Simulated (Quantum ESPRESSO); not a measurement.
**Collinear magnetic orders of LaCo2P2 with Quantum ESPRESSO**

A self-consistent run ends on one state, which hangs on the start. Several orders of LaCo2P2 are started in Quantum ESPRESSO and their energies compared.

Method: PBE; plane waves with GBRV 1.5 PBE potentials, no spin-orbit coupling, in Quantum ESPRESSO 7.5.

The experiments to compare with:

“Co-existence of short- and long-range magnetic order in LaCo2P2” (2021, arxiv:2107.02560) quotes from earlier work for LaCo2P2, tetragonal ThCr2Si2-type (polycrystalline, earlier study): moment (ordered moment per Co, perpendicular to [001]) 0.44 ± 0.03 μB [Literature value from an earlier neutron study; in-plane direction not resolved by powder …].

Most raw output is cut from this account.

## (1) Starting point

The structure is tetragonal, space group I4/mmm (No. 139). Conventional cell: a = 3.800 Å, b = 3.800 Å, c = 11.014 Å, α = 90.00°, β = 90.00°, γ = 90.00°. Nearest to La lie 8 P at 3.15 Å and 8 Co at 3.35 Å. Co has 4 P at 2.20 Å and 4 Co at 2.69 Å and 4 La at 3.35 Å nearest. Nearest to P lie 4 Co at 2.20 Å and 4 La at 3.15 Å. Farther neighbours are not listed.

The cell comes from Materials Project 2023-11-01, a database of computed structures, and need not be the stable phase.

## (2) Start 1: ferro ++

The signs are those of the starting moments on the seeded atoms, the atoms that are given a moment.

The input, pw.in:

```
&CONTROL
  calculation = 'scf'
  prefix = 'pwscf'
  outdir = './tmp'
  pseudo_dir = './pseudo'
  disk_io = 'nowf'
/
&SYSTEM
  ibrav = 0
  celldm(1) = 8
  nat = 5
  ntyp = 3
  ecutwfc = 40
  ecutrho = 280
  nbnd = 39
  occupations = 'smearing'
  smearing = 'fd'
  degauss = 0.00734986
  nspin = 2
  starting_magnetization(1) = 0
  starting_magnetization(2) = 0.1176
  starting_magnetization(3) = 0
/
&ELECTRONS
  conv_thr = 1d-08
  electron_maxstep = 150
  mixing_beta = 0.3
/
ATOMIC_SPECIES
La    138.9055 la_pbe_v1.uspp.F.UPF
Co     58.9332 co_pbe_v1.2.uspp.F.UPF
P      30.9738 p_pbe_v1.5.uspp.F.UPF
CELL_PARAMETERS alat
  -0.4488546757941    0.4488546757941    1.3008520395518
   0.4488546757941   -0.4488546757941    1.3008520395518
   0.4488546757941    0.4488546757941   -1.3008520395518
ATOMIC_POSITIONS crystal
La      0.0000000000    0.0000000000    0.0000000000
Co      0.7500000000    0.2500000000    0.5000000000
Co      0.2500000000    0.7500000000    0.5000000000
P       0.3503490900    0.3503490900    0.0000000000
P       0.6496509100    0.6496509100    0.0000000000
K_POINTS automatic
10 10 10 0 0 0
```

Command:

```sh
> OMP_NUM_THREADS=1 mpirun -n 4 pw.x -nk 4 -in pw.in > pw.out
```

Wall time 5.8 min (4 MPI ranks of Arm Neoverse V1, shared host); peak memory 1.1 GiB; 23 min of CPU time.

Spin moment in the atom's sphere by atom:

| atom | spin moment in the atom's sphere (μB) |
| --- | --- |
| La1 | 0.013 |
| Co2 | 0.494 |
| Co3 | 0.494 |
| P4 | 0.005 |
| P5 | 0.005 |

This step gave:

- smearing term TS: 0.1212 eV
- magnetization: 1.025 μB
- absolute magnetization: 1.139 μB
- final state: ferromagnetic

Spin density in the ac plane of the conventional cell at fractional y = 0.000, with atoms of La and Co and P within 0.2 Å of it.

Ten even steps from '_' (0.0 e/Å³) to '@' (1.2 e/Å³), each cell a mean:
```
____________________________
____________________________
____________________________
____________________________
______________..____________
____________**@@--__________
____________--**..__________
____________________________
____________________________
____________________________
____________________________
____________________________
____________________________
____________________________
____________________________
____________________________
______________..____________
____________**@@--__________
____________--**..__________
____________________________
____________________________
____________________________
____________________________
____________________________
```
Columns run along a (3.8 Å), rows up along c (11.0 Å), edges of the conventional cell, whose origin can differ from the input's. Atoms in or near the plane, at fractional coordinates: La at (0.00, 0.00), Co at (0.50, 0.75), Co at (0.50, 0.25), P at (0.00, 0.35), P at (0.00, 0.65).

Valence density in the ac plane of the conventional cell at fractional y = 0.000, with atoms of La and Co and P within 0.2 Å of it. It is the smooth field of the valence electrons, not physical close to the nuclei.

Ten steps, logarithmic in the rise over the least value, from '0' (0 e/Å³) to '9' (36 e/Å³), each cell a mean:
```
23432222223343
33322222222333
22222222222222
22222222222222
22222456532222
22223699853222
22223689743222
22332334332332
32322222222323
22222222222222
22222222222222
22222222222222
22222222222222
22222222222222
22222222222222
32332222222323
22333456533332
22223699853222
22223689742222
22222334322222
22222222222222
32222222222223
44332222222344
03432222223431
```
Columns run along a (3.8 Å), rows up along c (11.0 Å), edges of the conventional cell, whose origin can differ from the input's. Atoms in or near the plane, at fractional coordinates: La at (0.00, 0.00), Co at (0.50, 0.75), Co at (0.50, 0.25), P at (0.00, 0.35), P at (0.00, 0.65).

## (3) Run 2 (antiferro +−)

Edit pw.in of step 2 so:

```diff
@@ -11,6 +11,6 @@
   nat = 5
-  ntyp = 3
+  ntyp = 4
   ecutwfc = 40
   ecutrho = 280
-  nbnd = 39
+  nbnd = 37
   occupations = 'smearing'
@@ -21,3 +21,4 @@
   starting_magnetization(2) = 0.1176
-  starting_magnetization(3) = 0
+  starting_magnetization(3) = -0.1176
+  starting_magnetization(4) = 0
 /
@@ -30,3 +31,4 @@
 La    138.9055 la_pbe_v1.uspp.F.UPF
-Co     58.9332 co_pbe_v1.2.uspp.F.UPF
+Co1    58.9332 co_pbe_v1.2.uspp.F.UPF
+Co2    58.9332 co_pbe_v1.2.uspp.F.UPF
 P      30.9738 p_pbe_v1.5.uspp.F.UPF
@@ -38,4 +40,4 @@
 La      0.0000000000    0.0000000000    0.0000000000
-Co      0.7500000000    0.2500000000    0.5000000000
-Co      0.2500000000    0.7500000000    0.5000000000
+Co1     0.7500000000    0.2500000000    0.5000000000
+Co2     0.2500000000    0.7500000000    0.5000000000
 P       0.3503490900    0.3503490900    0.0000000000
```

The job ended after 8.6 min (4 MPI ranks; peak memory 1.2 GiB).

Spin moment in the atom's sphere by atom:

| atom | spin moment in the atom's sphere (μB) |
| --- | --- |
| La1 | 0.0000 |
| Co2 | -0.0001 |
| Co3 | 0.0006 |
| P4 | 0.0000 |
| P5 | 0.0000 |

Numbers from this step:

```
smearing term TS       : 0.1723 eV
magnetization          : 0 μB
absolute magnetization : 0 μB
final state            : non-magnetic
```

Valence density in the ac plane of the conventional cell at fractional y = 0.000, with atoms of La and Co and P within 0.2 Å of it. It is the smooth field of the valence electrons, not physical close to the nuclei.

Values in e/Å³, 24 rows by 14 columns, each cell a mean:
```
 0  1  2  1  0  0  0  0  0  0  1  1  2  1
 1  1  1  0  0  0  0  0  0  0  0  1  1  1
 0  0  0  0  0  0  0  0  0  0  0  0  0  0
 0  0  0  0  0  0  0  0  0  0  0  0  0  0
 0  0  0  0  0  2  4  5  3  1  0  0  0  0
 0  0  0  0  1  8 26 36 17  4  1  0  0  0
 1  1  1  1  1  5 17 23 12  3  1  1  1  1
 1  0  1  1  1  1  1  2  1  1  1  1  1  0
 1  0  1  1  0  0  0  0  0  0  0  1  1  1
 1  1  1  0  0  0  0  0  0  0  0  0  1  1
 0  0  0  0  0  0  0  0  0  0  0  0  0  0
 0  0  0  0  0  0  0  0  0  0  0  0  0  0
 0  0  0  0  0  0  0  0  0  0  0  0  0  0
 1  0  0  0  0  0  0  0  0  0  0  0  0  1
 1  1  1  0  0  0  0  0  0  0  0  1  1  0
 1  0  1  1  0  0  0  0  0  0  1  1  1  1
 0  1  1  1  1  2  4  5  3  1  1  1  1  1
 0  0  0  1  1  8 26 36 17  4  1  0  0  0
 0  0  0  0  1  5 17 23 12  3  1  0  0  0
 0  0  0  0  0  1  1  2  1  1  0  0  0  0
 0  0  0  0  0  0  0  0  0  0  0  0  0  0
 1  1  0  0  0  0  0  0  0  0  0  0  0  1
 2  2  1  1  0  0  0  0  0  0  0  1  1  2
 0  1  2  1  0  0  0  0  0  0  1  2  1  0
```
Columns run along a (3.8 Å), rows up along c (11.0 Å), edges of the conventional cell, whose origin can differ from the input's. Atoms in or near the plane, at fractional coordinates: La at (0.00, 0.00), Co at (0.50, 0.75), Co at (0.50, 0.25), P at (0.00, 0.35), P at (0.00, 0.65).

## (4) Run 3, typed as no spin polarisation

The input, pw.in:

```
&CONTROL
  calculation = 'scf'
  prefix = 'pwscf'
  outdir = './tmp'
  pseudo_dir = './pseudo'
  disk_io = 'nowf'
/
&SYSTEM
  ibrav = 0
  celldm(1) = 8
  nat = 5
  ntyp = 3
  ecutwfc = 40
  ecutrho = 280
  nbnd = 37
  occupations = 'smearing'
  smearing = 'fd'
  degauss = 0.00734986
/
&ELECTRONS
  conv_thr = 1d-08
  electron_maxstep = 150
  mixing_beta = 0.3
/
ATOMIC_SPECIES
La    138.9055 la_pbe_v1.uspp.F.UPF
Co     58.9332 co_pbe_v1.2.uspp.F.UPF
P      30.9738 p_pbe_v1.5.uspp.F.UPF
CELL_PARAMETERS alat
  -0.4488546757941    0.4488546757941    1.3008520395518
   0.4488546757941   -0.4488546757941    1.3008520395518
   0.4488546757941    0.4488546757941   -1.3008520395518
ATOMIC_POSITIONS crystal
La      0.0000000000    0.0000000000    0.0000000000
Co      0.7500000000    0.2500000000    0.5000000000
Co      0.2500000000    0.7500000000    0.5000000000
P       0.3503490900    0.3503490900    0.0000000000
P       0.6496509100    0.6496509100    0.0000000000
K_POINTS automatic
10 10 10 0 0 0
```

It took 3 min on 4 MPI ranks; peak memory 0.6 GiB.

Numbers from this step:

| Item | Value |
| --- | --- |
| smearing term TS | 0.1723 eV |
| final state | non-magnetic (no spin polarisation) |

## (5) An input with a fault

As a test, an input with a fault in it is run.

The input, pw.in:

```
&CONTROL
  calculation = 'scf'
  prefix = 'pwscf'
  outdir = './tmp'
  pseudo_dir = './pseudo'
  disk_io = 'nowf'
/
&SYSTEM
  ibrav = 0
  nat = 5
  ntyp = 3
  ecutwfc = 40
  ecutrho = 280
  nbnd = 39
  occupations = 'smearing'
  smearing = 'fd'
  degauss = 0.00734986
  nspin = 2
  starting_magnetization(1) = 0
  starting_magnetization(2) = 0.1176
  starting_magnetization(3) = 0
&ELECTRONS
  conv_thr = 1d-08
  electron_maxstep = 60
  mixing_beta = 0.3
/
ATOMIC_SPECIES
La    138.9055 la_pbe_v1.uspp.F.UPF
Co     58.9332 co_pbe_v1.2.uspp.F.UPF
P      30.9738 p_pbe_v1.5.uspp.F.UPF
CELL_PARAMETERS angstrom
  -1.9001893235    1.9001893235    5.5070500327
   1.9001893235   -1.9001893235    5.5070500327
   1.9001893235    1.9001893235   -5.5070500327
ATOMIC_POSITIONS crystal
La      0.0000000000    0.0000000000    0.0000000000
Co      0.7500000000    0.2500000000    0.5000000000
Co      0.2500000000    0.7500000000    0.5000000000
P       0.3503490900    0.3503490900    0.0000000000
P       0.6496509100    0.6496509100    0.0000000000
K_POINTS automatic
10 10 10 0 0 0
```

Run time: 0.49 s. Hardware: 4 MPI ranks; peak memory 0.08 GiB.

The input was rejected at the start.

The program's message: “read_namelists (1): bad line in namelist &system: "&ELECTRONS" (error could be in the previous line)”

The fault put into the input: a namelist without its slash.

## (6) Ranking

An order is kept where moments of 0.15 μB or more survive with the typed signs; meshes match where a doubled cell samples the same k points as the first cell.

Orders:

| start | final state | typed order kept | energy over the lowest (meV a seeded atom) | largest site moment (μB) | net moment (μB a cell of the first run) | mesh matched | CPU time (s) |
| --- | --- | --- | --- | --- | --- | --- | --- |
| ferro ++ | ferromagnetic | yes | 0 | 0.4941 | 1.025 | yes | 1396 |
| antiferro +- | non-magnetic | no | 12.6 | 6.34e-4 | 7.01e-4 | yes | 2062 |
| no spin polarisation | non-magnetic | - | 12.55 | 0 | 0 | yes | 709.4 |

## (7) The lowest state again, with its states saved

Edit pw.in of step 5 so:

```diff
@@ -5,3 +5,3 @@
   pseudo_dir = './pseudo'
-  disk_io = 'nowf'
+  disk_io = 'low'
 /
@@ -9,2 +9,3 @@
   ibrav = 0
+  celldm(1) = 8
   nat = 5
@@ -13,3 +14,3 @@
   ecutrho = 280
-  nbnd = 39
+  nbnd = 43
   occupations = 'smearing'
@@ -21,5 +22,6 @@
   starting_magnetization(3) = 0
+/
 &ELECTRONS
   conv_thr = 1d-08
-  electron_maxstep = 60
+  electron_maxstep = 150
   mixing_beta = 0.3
@@ -30,6 +32,6 @@
 P      30.9738 p_pbe_v1.5.uspp.F.UPF
-CELL_PARAMETERS angstrom
-  -1.9001893235    1.9001893235    5.5070500327
-   1.9001893235   -1.9001893235    5.5070500327
-   1.9001893235    1.9001893235   -5.5070500327
+CELL_PARAMETERS alat
+  -0.4488546757941    0.4488546757941    1.3008520395518
+   0.4488546757941   -0.4488546757941    1.3008520395518
+   0.4488546757941    0.4488546757941   -1.3008520395518
 ATOMIC_POSITIONS crystal
```

Elapsed: 5.6 min, on 4 MPI ranks; peak memory 1.2 GiB.

Read from the output:

* smearing term TS: 0.1212 eV
* magnetization: 1.025 μB
* absolute magnetization: 1.139 μB
* final state: ferromagnetic
* largest moment: 0.4941 μB

## (8) Projections on atomic orbitals

projwfc.x projects the saved states on orthogonalised atomic orbitals of the pseudopotential files.

It took 5.1 s on 4 MPI ranks; peak memory 0.44 GiB; 22 s of CPU time.

| atom | moment in the sphere (μB) | Löwdin moment (μB) | Löwdin charge (e) |
| --- | --- | --- | --- |
| La1 | 0.013 | 0.021 | 11.077 |
| Co2 | 0.494 | 0.491 | 17.629 |
| Co3 | 0.494 | 0.491 | 17.629 |
| P4 | 0.005 | 0.020 | 4.205 |
| P5 | 0.005 | 0.020 | 4.205 |

## (9) Results

| Property | Result |
| --- | --- |
| lowest state found | ferromagnetic (from ferro ++) |
| largest site moment | 0.494 μB |
| state without moments | 12.5 meV a seeded atom higher |

What this shows: At this level spin polarisation gains little. 1 start lost its moments. The largest moment reads 0.49 μB in the sphere and 0.49 μB by Löwdin projection; a site moment hangs on how space is shared out. This is the lowest of 3 collinear or spinless starts, no proof of the ground state. A computed site moment is spin alone and hangs on the region that is counted: the program's spheres do not touch and miss the tail of the moment. Measured moments hold any orbital part as well, and belong to the order of the sample, which need not be the order of this run. Energies are free energies at an electronic temperature of 1160 K, which lowers moments and differences where the moments are itinerant.

Computed beside measured:

```
        quantity  measured   in the sphere          Löwdin
moment (Co) (μB)      0.44  0.49 (+12.3 %)  0.49 (+11.6 %)
```

Measured values from arxiv:2107.02560 (2021).

Verdict: For the moment, of the levels listed nearest comes Löwdin (+11.6 %) and farthest in the sphere (+12.3 %). No cell relaxation is part of this session.

[Logs and program files are shortened in this print: banners, set-up blocks, solver, clock and traceback lines can be left out without a mark of their own.]

[Logs are printed without paths, hosts, clocks, repeated set-up lines and the standing remarks that a program may print on its own settings, such as how far it seeks lower states.]

[Hosts, paths, dates, database ids (printed as entryN), source tags and the programs' standing remarks are cut or masked in the printed files.]

[Where a cell is said to come from a database of computed structures, the database is the Materials Project.]
